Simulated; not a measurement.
## Preparing CdF2 (Fm-3m) as a host crystal

Aim: the runs on the perfect crystal CdF2 (Fm-3m) that a defect calculation needs first.

Calculated with an electronic-structure code; plane-wave PAW DFT, PBE; relaxation of the host's cell and atoms, in the first sound run; inputs show where later runs differ.

This is a report of a sequence of runs, with most program output left out.

### 1. Starting point

Symmetry: Fm-3m, No. 225, cubic system. Conventional cell: a = 5.401 Å, b = 5.401 Å, c = 5.401 Å, α = 90.00°, β = 90.00°, γ = 90.00°. Nearest to Cd lie 8 F at 2.34 Å. Nearest to F lie 4 Cd at 2.34 Å. Farther neighbours and most contacts between anions are not listed.

### 2. Host cell relaxation

Cell and atoms are relaxed together, until forces and stress fall under their thresholds.

The input, cell/input.yaml:

```yaml
crystal:
  lattice:
    - [0.0, 2.7005189, 2.7005189]
    - [2.7005189, 0.0, 2.7005189]
    - [2.7005189, 2.7005189, 0.0]
  atoms:
    - { symbol: Cd, position: [0.0, 0.0, 0.0] }
    - { symbol: F, position: [0.25, 0.25, 0.25] }
    - { symbol: F, position: [0.75, 0.75, 0.75] }
basis:
  ecutwfc: 420
  xc_grid: 2
hamiltonian:
  xc: pbe
kpoints:
  mp_grid: { grid: [9, 9, 9] }
scf:
  occupations: { method: fixed }
  max_iter: 100
relax:
  f_tol: 0.005
  max_steps: 60
  cell: {}
output:
  forces: true
  stress: true
checkpoint:
  write: "../cell.run"
  compress: false
  write_wavefunctions: false
  write_every: 100000
```

Run with:

```
dft run input.yaml --threads 4 --pin off --max-ram 9420MiB --backend cpu --events-out ev --progress --plain --runs-dir out
```

Elapsed: 2 s, on 4 threads of Arm Neoverse V2, shared host; peak memory 0.33 GiB; 6.8 s of CPU time.

Relaxation path:

| step | energy less that of the first step (eV) | largest force component (eV/Å) | pressure (GPa) | volume (Å³) |
| --- | --- | --- | --- | --- |
| 1 | 0.0000 | 0.0000 | 4.61 | 39.39 |
| 2 | -0.0161 | 0.0000 | 0.03 | 41.00 |
| 3 | -0.0243 | 0.0000 | 0.40 | 41.00 |
| 4 | -0.0239 | 0.0000 | 0.05 | 41.15 |
| 5 | -0.0238 | 0.0000 | 0.00 | 41.17 |
| 6* | -0.0246 | 0.0000 | 0.01 | 41.17 |

Relaxation steps marked * repeat the geometry before them on a plane-wave basis chosen anew for their cell, so energy and pressure can jump there. The log counts 2 steps on a newly chosen plane-wave basis, not all of them marked here; energy and pressure can jump at such steps.

Forces are held to the 48 operations that the run works with; a distortion that breaks them can't arise in this run.

| conventional cell, symmetrised | before | after | change |
| --- | --- | --- | --- |
| a (Å) | 5.401 | 5.481 | +1.5 % |
| b (Å) | 5.401 | 5.481 | +1.5 % |
| c (Å) | 5.401 | 5.481 | +1.5 % |
| volume (Å³/atom) | 13.13 | 13.72 | +4.5 % |

Final coordinates:

```
Cd F
1.0
     0.00000    2.74062    2.74062
     2.74062    0.00000    2.74062
     2.74062    2.74062    0.00000
Cd F
1 2
Direct
  0.00000 0.00000 0.00000
  0.25000 0.25000 0.25000
  0.75000 0.75000 0.75000
```

Numbers from this step:

```
pressure : 0.01367 GPa
```

The relaxation ends with a pressure of 0.01 GPa.

### 3. Dielectric tensors of the host

The response to a uniform electric field gives the electronic dielectric tensor.

This step: plane-wave PAW DFPT, PBEsol; dielectric tensors, Born charges and zone-centre modes of the host.

The input, eps/input.yaml:

```yaml
crystal:
  lattice:
    - [0.0, 2.7406172852, 2.7406172852]
    - [2.7406172852, 0.0, 2.7406172852]
    - [2.7406172852, 2.7406172852, 0.0]
  atoms:
    - { symbol: Cd, position: [0.0, 0.0, 0.0] }
    - { symbol: F, position: [0.25, 0.25, 0.25] }
    - { symbol: F, position: [0.75, 0.75, 0.75] }
basis:
  ecutwfc: 420
hamiltonian:
  xc: pbesol
kpoints:
  mp_grid: { grid: [8, 8, 8] }
scf:
  occupations: { method: fixed }
  max_iter: 100
phonons:
  method: dfpt
  dielectric: true
  rigid_motions: translations
```

Elapsed: 9.5 s, on 4 threads; peak memory 0.59 GiB.

Electronic dielectric tensor:

```
2.93 0.00 0.00
0.00 2.93 0.00
0.00 0.00 2.93
```

Static dielectric tensor:

```
11.01  0.00  0.00
 0.00 11.01  0.00
 0.00  0.00 11.01
```

The electronic dielectric tensor is isotropic, 2.93. The static dielectric tensor is isotropic, 11.01.

### 4. Defect free supercell relaxed in its symmetry

This cell, the one that will hold the defects, is built from the relaxed host. Symmetry fixes every atom, so this run gives the energy of the symmetric cell at the supercell's k-points, the reference for the test of stability.

This step: plane-wave PAW DFT, PBE; relaxation of the defect-free supercell in its symmetry.

System of this step: CdF2 (Fm-3m). The structure is cubic, space group Fm-3m (No. 225). Conventional cell: a = 5.481 Å, b = 5.481 Å, c = 5.481 Å, α = 90.00°, β = 90.00°, γ = 90.00°. Cd has 8 F at 2.37 Å nearest. F has 4 Cd at 2.37 Å nearest. Farther neighbours and most contacts between anions are not listed.

The input, pristine.symmetric/input.yaml:

```yaml
crystal:
  lattice:
    - [0.0, 5.4812345704, 5.4812345704]
    - [5.4812345704, 0.0, 5.4812345704]
    - [5.4812345704, 5.4812345704, 0.0]
  atoms:
    - { symbol: Cd, position: [0.0, 0.0, 0.0] }
    - { symbol: F, position: [0.125, 0.125, 0.125] }
    - { symbol: F, position: [0.375, 0.375, 0.375] }
    - { symbol: Cd, position: [0.0, 0.0, 0.5] }
    - { symbol: F, position: [0.125, 0.125, 0.625] }
    - { symbol: F, position: [0.375, 0.375, 0.875] }
    - { symbol: Cd, position: [0.0, 0.5, 0.0] }
    - { symbol: F, position: [0.125, 0.625, 0.125] }
    - { symbol: F, position: [0.375, 0.875, 0.375] }
    - { symbol: Cd, position: [0.0, 0.5, 0.5] }
    - { symbol: F, position: [0.125, 0.625, 0.625] }
    - { symbol: F, position: [0.375, 0.875, 0.875] }
    - { symbol: Cd, position: [0.5, 0.0, 0.0] }
    - { symbol: F, position: [0.625, 0.125, 0.125] }
    - { symbol: F, position: [0.875, 0.375, 0.375] }
    - { symbol: Cd, position: [0.5, 0.0, 0.5] }
    - { symbol: F, position: [0.625, 0.125, 0.625] }
    - { symbol: F, position: [0.875, 0.375, 0.875] }
    - { symbol: Cd, position: [0.5, 0.5, 0.0] }
    - { symbol: F, position: [0.625, 0.625, 0.125] }
    - { symbol: F, position: [0.875, 0.875, 0.375] }
    - { symbol: Cd, position: [0.5, 0.5, 0.5] }
    - { symbol: F, position: [0.625, 0.625, 0.625] }
    - { symbol: F, position: [0.875, 0.875, 0.875] }
basis:
  ecutwfc: 420
  xc_grid: 2
hamiltonian:
  xc: pbe
kpoints:
  mp_grid: { grid: [1, 1, 1] }
scf:
  occupations: { method: fermi_dirac, width: 0.01 }
  max_iter: 100
  lower_state_search: "off"
output:
  forces: true
relax:
  f_tol: 0.015
  max_steps: 60
  escape_saddle: false
checkpoint:
  write: "../pristine.symmetric.run"
  compress: false
  write_wavefunctions: false
  write_every: 100000
```

Elapsed: 0.97 s, on 4 threads; peak memory 0.49 GiB.

The forces vanish from the start, and no atom moves.

### 5. Defect free supercell relaxed from displaced atoms

This step: plane-wave PAW DFT, PBE; relaxation of the defect-free supercell from random displacements, a test of the host's stability.

pristine.rattled/input.yaml, as its differences from pristine.symmetric/input.yaml of step 4:

```diff
@@ -45,6 +45,6 @@
   f_tol: 0.015
-  max_steps: 60
-  escape_saddle: false
+  max_steps: 120
+  random_displacement: { amplitude: 0.06, seed: 61 }
 checkpoint:
-  write: "../pristine.symmetric.run"
+  write: "../pristine.rattled.run"
   compress: false
```

It took 3.5 s on 4 threads; peak memory 0.49 GiB.

Relaxation path:

| step | energy less that of the first step (eV) | largest force component (eV/Å) |
| --- | --- | --- |
| 1 | 0.0000 | 0.5437 |
| 2 | -0.1716 | 0.2219 |
| 3 | -0.2167 | 0.0058 |
| 4 | -0.2167 | 0.0048 |

The atoms that moved most (Å, from the sites as typed, ahead of the random displacement, the mean shift of all atoms taken out):

| atom | dx | dy | dz | length |
| --- | --- | --- | --- | --- |
| F3 | 0.004 | -0.007 | 0.009 | 0.012 |
| F24 | 0.005 | -0.007 | 0.008 | 0.012 |
| F5 | -0.002 | 0.007 | 0.009 | 0.012 |
| F20 | -0.003 | 0.007 | 0.008 | 0.012 |
| F14 | 0.004 | 0.005 | -0.010 | 0.011 |
| F17 | -0.004 | -0.007 | -0.007 | 0.011 |
| F11 | 0.004 | 0.005 | -0.009 | 0.011 |
| F12 | 0.003 | 0.006 | -0.008 | 0.011 |

Final coordinates:

```xyz
24
Lattice="0.0000 5.4812 5.4812 5.4812 0.0000 5.4812 5.4812 5.4812 0.0000" Properties=species:S:1:pos:R:3 pbc="T T T"
Cd   -0.0004    0.0039   -0.0006
F     1.3716    1.3709    1.3763
F     4.1134    4.1079    4.1190
Cd    2.7389    2.7463   -0.0013
F     4.1072    4.1225    1.3787
F     6.8455    6.8615    4.1172
Cd    2.7394    0.0055    2.7408
F     4.1049    1.3673    4.1038
F     6.8470    4.1107    6.8415
Cd    5.4792    2.7439    2.7401
F     6.8543    4.1200    4.1013
F     9.5939    6.8621    6.8425
Cd   -0.0022    2.7449    2.7381
F     1.3725    4.1203    4.1004
F     4.1111    6.8635    6.8444
Cd    2.7395    5.4855    2.7398
F     4.1051    6.8488    4.1029
F     6.8477    9.5914    6.8424
Cd    2.7376    2.7451    5.4807
F     4.1064    4.1227    6.8590
F     6.8454    6.8612    9.5980
Cd    5.4789    5.4855    5.4799
F     6.8521    6.8503    6.8575
F     9.5953    9.5893    9.5996
```

The relaxation ends 9.0 meV an atom lower than the displaced start, with a largest force component of 0.0048 eV/Å.

### 6. Host on a dense mesh

This step: plane-wave PAW DFT, PBE; single point of the defect-free host, a test of the k-point sampling.

System of this step: CdF2 (Fm-3m). Symmetry: Fm-3m, No. 225, cubic system. Conventional cell: a = 5.481 Å, b = 5.481 Å, c = 5.481 Å, α = 90.00°, β = 90.00°, γ = 90.00°. Cd has 8 F at 2.37 Å nearest. Nearest to F lie 4 Cd at 2.37 Å. Farther neighbours and most contacts between anions are not listed.

The input, dense/input.yaml:

```yaml
crystal:
  lattice:
    - [0.0, 2.7406172852, 2.7406172852]
    - [2.7406172852, 0.0, 2.7406172852]
    - [2.7406172852, 2.7406172852, 0.0]
  atoms:
    - { symbol: Cd, position: [0.0, 0.0, 0.0] }
    - { symbol: F, position: [0.25, 0.25, 0.25] }
    - { symbol: F, position: [0.75, 0.75, 0.75] }
basis:
  ecutwfc: 420
  xc_grid: 2
hamiltonian:
  xc: pbe
kpoints:
  mp_grid: { grid: [9, 9, 9] }
scf:
  occupations: { method: fermi_dirac, width: 0.01 }
  max_iter: 100
  lower_state_search: "off"
checkpoint:
  write: "../dense.run"
  compress: false
  write_wavefunctions: false
  write_every: 100000
```

Elapsed: 0.39 s, on 4 threads; peak memory 0.3 GiB; 1.2 s of CPU time.

### 7. Defect free supercell at the zone centre

The supercell is run at the zone centre, to see how far that sampling misses the dense mesh.

System of this step: CdF2 (Fm-3m). The structure is cubic, space group Fm-3m (No. 225). The conventional cell has a = 5.481 Å, b = 5.481 Å, c = 5.481 Å, α = 90.00°, β = 90.00°, γ = 90.00°. Nearest to Cd lie 8 F at 2.37 Å. Nearest to F lie 4 Cd at 2.37 Å. Farther neighbours and most contacts between anions are not listed.

pristine.sampling_gamma/input.yaml, as its differences from pristine.rattled/input.yaml of step 5:

```diff
@@ -41,10 +41,4 @@
   lower_state_search: "off"
-output:
-  forces: true
-relax:
-  f_tol: 0.015
-  max_steps: 120
-  random_displacement: { amplitude: 0.06, seed: 61 }
 checkpoint:
-  write: "../pristine.rattled.run"
+  write: "../pristine.sampling_gamma.run"
   compress: false
```

It took 0.83 s on 4 threads; peak memory 0.47 GiB.

### 8. Defect free supercell at the quarter point

The supercell is run at one point off the zone centre, to see how far that sampling misses the dense mesh.

pristine.sampling_quarter/input.yaml, as its differences from pristine.sampling_gamma/input.yaml of step 7:

```diff
@@ -36,3 +36,3 @@
 kpoints:
-  mp_grid: { grid: [1, 1, 1] }
+  mp_grid: { grid: [1, 1, 1], shift: [0.25, 0.25, 0.25] }
 scf:
@@ -42,3 +42,3 @@
 checkpoint:
-  write: "../pristine.sampling_gamma.run"
+  write: "../pristine.sampling_quarter.run"
   compress: false
```

The job ended after 0.98 s (4 threads; peak memory 0.58 GiB).

### 9. Summary of results

```json
{"primitive cell vectors, lengths": "3.876, 3.876, 3.876 Å", "electronic dielectric constant": "2.93", "static dielectric constant": "11.01", "gap on the k-mesh of the response run (PBEsol)": "2.76 eV", "supercell relaxed in its symmetry less the displaced and relaxed one": "0.000 eV", "energy an atom at the zone centre alone less that on the dense mesh": "0.035 eV", "energy an atom at one point at (¼, ¼, ¼) less that on the dense mesh": "0.014 eV"}
```

**Reading.** Step 5: The energy fell by 0.217 eV from the randomly displaced start; against the sites as typed, F3 ends farthest off, by 0.01 Å, once the mean shift is taken out. The displaced cell ends within 0.01 eV of the symmetric one relaxed in its symmetry, so no lower structure shows in this supercell. The k-mesh can miss the band edges, so this gap is an upper bound at this level. All at zero temperature.

[Logs are printed without paths, hosts, clocks, repeated set-up lines and the standing remarks that a program may print on its own settings, such as how far it seeks lower states.]

[Hosts, paths, dates, database ids (printed as entryN), source tags and the programs' standing remarks are cut or masked in the printed files.]

[Runs of the host that timed out are not shown.]

[For some hosts the program warned that the k-mesh of the response run may be too coarse for force constants and the static dielectric constant; such warnings are not always shown.]
